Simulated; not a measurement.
# Magnetic state of Fe3Si from several starts, part 2 of 2

A self-consistent run ends on one state, which hangs on the start. Several orders of Fe3Si are therefore started and their energies compared.

Plane-wave spin-polarised DFT; first run at PBEsol; each input names its own settings.

So far, largest site moment (μB): step 2 (run 1 (ferro +++)) 2.58; step 3 (start 2: antiferro q=(1/2,1/2,1/2) +−+−+−) 2.53; step 4 (order 3, typed as antiferro q=(0,0,1/2) +−−++−) 2.60.

## (5) Run 4 (antiferro q=(0,1/2,1/2) +−+−−+)

Level of this step: PBEsol; plane-wave spin-polarised DFT, collinear, default PAW files, self-consistent single point.

A self-consistent run from these starting moments shows which magnetic state they lead to.

This order needs a doubled cell of 8 atoms.

This run holds the same structure in another cell (b 2.836 → 5.671 Å, c 11.014 → 6.194 Å, α 90.0 → 62.8°).

Contents of input.yaml:

```yaml
crystal:
  lattice:
    - [2.835638, 0.0, 0.0]
    - [0.0, 5.671276, 0.0]
    - [0.0, 2.835638, 5.507041]
  atoms:
    - { symbol: Fe, position: [0.5, 0.8711175, 0.757765], spin: 2.8 }
    - { symbol: Fe, position: [0.5, 0.3711175, 0.757765], spin: -2.8 }
    - { symbol: Fe, position: [0.0, 0.75, 0.5], spin: 2.8 }
    - { symbol: Fe, position: [0.0, 0.25, 0.5], spin: -2.8 }
    - { symbol: Fe, position: [0.5, 0.1288825, 0.242235], spin: -2.8 }
    - { symbol: Fe, position: [0.5, 0.6288825, 0.242235], spin: 2.8 }
    - { symbol: Si, position: [0.0, 0.0, 0.0] }
    - { symbol: Si, position: [0.0, 0.5, 0.0] }
magnetization:
  spin_polarized: true
kpoints:
  mp_grid: { grid: [12, 7, 6] }
hamiltonian:
  xc: pbesol
scf:
  occupations: { method: fermi_dirac, width: 0.15 }
  lower_state_search: "off"
checkpoint:
  write: ground.run
  compress: false
  write_wavefunctions: false
  write_every: 100000
```

The run is started by

```sh
> dft run input.yaml --threads 2 --pin off --max-ram 5120MiB --backend cpu --events-out ev --progress --plain --runs-dir out
```

Numbers of over 12 decimals in the logs are rounded to 6 here.

The program printed:

```text
[...]
Crystal: 8 atoms, lattice volume = 88.563 Å³
Basis set: ecut = 420 eV, 1755 PW (Γ)
Bands: 74, of which v1, the nominal top of the filled ones, is band 52 counted from 1 (51 counted from 0)
Symmetry: 4 space group operations
[...]
k-points: 154 of 504
[...]
Starting moments: Σ|m| = 16.8 μB on 6 of 8 sites
[...]
Free energy (F): -27938.196339 eV
[...]
Internal energy: -27937.549759 eV  (E = F + TS)
E sigma→0 (E₀):  -27937.873049 eV
Entropy (-TS):   -0.646580 eV (-80.823 meV/atom)
Fermi energy:    18.000493 eV
[...]
[key lines of the parts left out:]
SCF converged after 32 iterations
Magnetization: 0.0000 μB (52.0000 up, 52.0000 down)
```

Elapsed: 90 s, on 2 threads of Arm Neoverse V1, shared host; peak memory 1.2 GiB; 3 min of CPU time.

The run ends antiferromagnetic, with moments up to 2.56 μB; some typed moments fell under 0.15 μB, 47.1 meV an atom above the first run in free energy.

## (6) Run 5 (antiferro q=(1/2,1/2,1/2) +−+−−+)

The cell is doubled to 8 atoms to hold this order.

input.yaml, the sections that differ from step 5:

```yaml
crystal:
  lattice:
    - [5.671276, 0.0, 0.0]
    - [2.835638, 2.835638, 0.0]
    - [2.835638, 0.0, 5.507041]
  atoms:
    - { symbol: Fe, position: [0.6211175, 0.5, 0.757765], spin: 2.8 }
    - { symbol: Fe, position: [0.1211175, 0.5, 0.757765], spin: -2.8 }
    - { symbol: Fe, position: [0.75, 0.0, 0.5], spin: 2.8 }
    - { symbol: Fe, position: [0.25, 0.0, 0.5], spin: -2.8 }
    - { symbol: Fe, position: [0.8788825, 0.5, 0.242235], spin: -2.8 }
    - { symbol: Fe, position: [0.3788825, 0.5, 0.242235], spin: 2.8 }
    - { symbol: Si, position: [0.0, 0.0, 0.0] }
    - { symbol: Si, position: [0.5, 0.0, 0.0] }
kpoints:
  mp_grid: { grid: [12, 12, 12] }
# magnetization, hamiltonian, scf, checkpoint: as in step 5
```

The program printed:

```text
[...]
Crystal: 8 atoms, lattice volume = 88.563 Å³
Basis set: ecut = 420 eV, 1727 PW (Γ)
Bands: 74, of which v1, the nominal top of the filled ones, is band 52 counted from 1 (51 counted from 0)
Symmetry: 8 space group operations
[...]
k-points: 163 of 1728 (time reversal used)
[...]
Starting moments: Σ|m| = 16.8 μB on 6 of 8 sites
[...]
Free energy (F): -27938.245457 eV
[...]
Internal energy: -27937.628657 eV  (E = F + TS)
E sigma→0 (E₀):  -27937.937057 eV
Entropy (-TS):   -0.616800 eV (-77.100 meV/atom)
Fermi energy:    17.991267 eV
[...]
[key lines of the parts left out:]
SCF converged after 33 iterations
Magnetization: 0.0000 μB (52.0000 up, 52.0000 down)
```

Wall time 2.9 min (2 threads); peak memory 1.3 GiB.

The run ends antiferromagnetic, with moments up to 2.53 μB; some typed moments fell under 0.15 μB, 40.9 meV an atom above the first run in free energy.

## (7) Start 6: antiferro q=(0,0,1/2) +−+−−+

This order needs a doubled cell of 8 atoms.

input.yaml, the sections that differ from step 6:

```yaml
crystal:
  lattice:
    - [2.835638, 0.0, 0.0]
    - [0.0, 2.835638, 0.0]
    - [0.0, 0.0, 11.014082]
  atoms:
    - { symbol: Fe, position: [0.5, 0.5, 0.3788825], spin: 2.8 }
    - { symbol: Fe, position: [0.5, 0.5, 0.8788825], spin: -2.8 }
    - { symbol: Fe, position: [0.0, 0.0, 0.25], spin: 2.8 }
    - { symbol: Fe, position: [0.0, 0.0, 0.75], spin: -2.8 }
    - { symbol: Fe, position: [0.5, 0.5, 0.1211175], spin: -2.8 }
    - { symbol: Fe, position: [0.5, 0.5, 0.6211175], spin: 2.8 }
    - { symbol: Si, position: [0.0, 0.0, 0.0] }
    - { symbol: Si, position: [0.0, 0.0, 0.5] }
kpoints:
  mp_grid: { grid: [12, 12, 3] }
# magnetization, hamiltonian, scf, checkpoint: as in step 6
```

The program printed:

```text
[...]
Crystal: 8 atoms, lattice volume = 88.563 Å³
Basis set: ecut = 420 eV, 1745 PW (Γ)
Bands: 74, of which v1, the nominal top of the filled ones, is band 52 counted from 1 (51 counted from 0)
Symmetry: 8 space group operations
[...]
k-points: 56 of 432 (time reversal used)
[...]
Starting moments: Σ|m| = 16.8 μB on 6 of 8 sites
[...]
Per-site moments (μB) at R_I (Å): [(1.210351, 0.993429), (-1.210350, 0.993429), (2.595538, 1.013396), (-2.595526, 1.013396), (1.210310, 0.993429), (-1.210309, 0.993429), (1.7855531039458145e-6, 0.993429), (-2.2325799115090402e-6, 0.993429)]
Free energy (F): -27938.646267 eV
[...]
Internal energy: -27938.139599 eV  (E = F + TS)
E sigma→0 (E₀):  -27938.392933 eV
Entropy (-TS):   -0.506668 eV (-63.333 meV/atom)
Fermi energy:    17.905829 eV
[...]
[key lines of the parts left out:]
SCF converged after 45 iterations
Magnetization: 0.0000 μB (52.0000 up, 52.0000 down)
```

Wall time 2.2 min (2 threads); peak memory 0.73 GiB.

The run ends antiferromagnetic, with moments up to 2.60 μB; some typed moments turned over, 9.18 meV an atom below the first run in free energy.

## (8) Energies of the orders

Lowest of the starts tried; no proof of the ground state; «order kept» is no where a typed moment turned over or fell under 0.15 μB. Ranking, by row:

| typed order | final state | order kept | energy over the lowest (meV an atom) | energy (meV a magnetic atom) | largest moment (μB) | net moment (μB a cell) | atoms |
| --- | --- | --- | --- | --- | --- | --- | --- |
| antiferro q=(0,0,1/2) +-+--+ | antiferromagnetic | no | 0 | 0 | 2.596 | 0 | 8 |
| antiferro q=(0,0,1/2) +--++- | antiferromagnetic | no | 0 | 0 | 2.596 | 0 | 8 |
| ferro +++ | ferromagnetic | yes | 9.183 | 12.24 | 2.581 | 4.745 | 4 |
| antiferro q=(1/2,1/2,1/2) +-+--+ | antiferromagnetic | no | 50.1 | 66.8 | 2.526 | 0 | 8 |
| antiferro q=(1/2,1/2,1/2) +-+-+- | antiferromagnetic | no | 50.1 | 66.8 | 2.526 | 0 | 8 |
| antiferro q=(0,1/2,1/2) +-+--+ | antiferromagnetic | no | 56.24 | 74.99 | 2.56 | 0 | 8 |

## (9) What came out

| Item | Value |
| --- | --- |
| lowest state found | antiferromagnetic (typed antiferro q=(0,0,1/2) +−+−−+) |
| largest site moment in that state | 2.60 μB |
| net moment a cell in that state | 0 μB |
| next state | ferromagnetic, 12.2 meV a magnetic atom higher |

In words: Of the runs that finished, the antiferromagnetic state from the start «antiferro q=(0,0,1/2) +−+−−+» lies lowest, with moments up to 2.60 μB, 12 meV a magnetic atom below the next, a ferromagnetic state. 5 of 6 starts lost or turned typed moments, so their energies belong to the state reached, not the one typed. These are free energies at a smearing of 0.15 eV; extrapolated to zero width the step to the next state is 17.0 meV a magnetic atom.

What this leaves open: The k meshes of the cells are not all equivalent, which blurs small differences. Only free energies at a smearing of 0.15 eV are compared; with states at the Fermi level the differences shift at zero width. Only 4 distinct collinear end states were compared; further patterns, canted and longer-period orders are not in the ranking. The cell is a computed entry of a database, at its computed volume; whether it is the phase that this substance takes at low temperature was not checked, so the results belong to this structure alone. The program's own search for lower states was off in the run that this rests on.

[Logs and program files are shortened in this print: banners, set-up blocks, solver, clock and traceback lines can be left out without a mark of their own.]

[Logs are printed without paths, hosts, clocks, repeated set-up lines and the standing remarks that a program may print on its own settings, such as how far it seeks lower states.]

[Hosts, paths, dates, database ids (printed as entryN), source tags and the programs' standing remarks are cut or masked in the printed files.]

[Where a cell is said to come from a database of computed structures, the database is the Materials Project.]
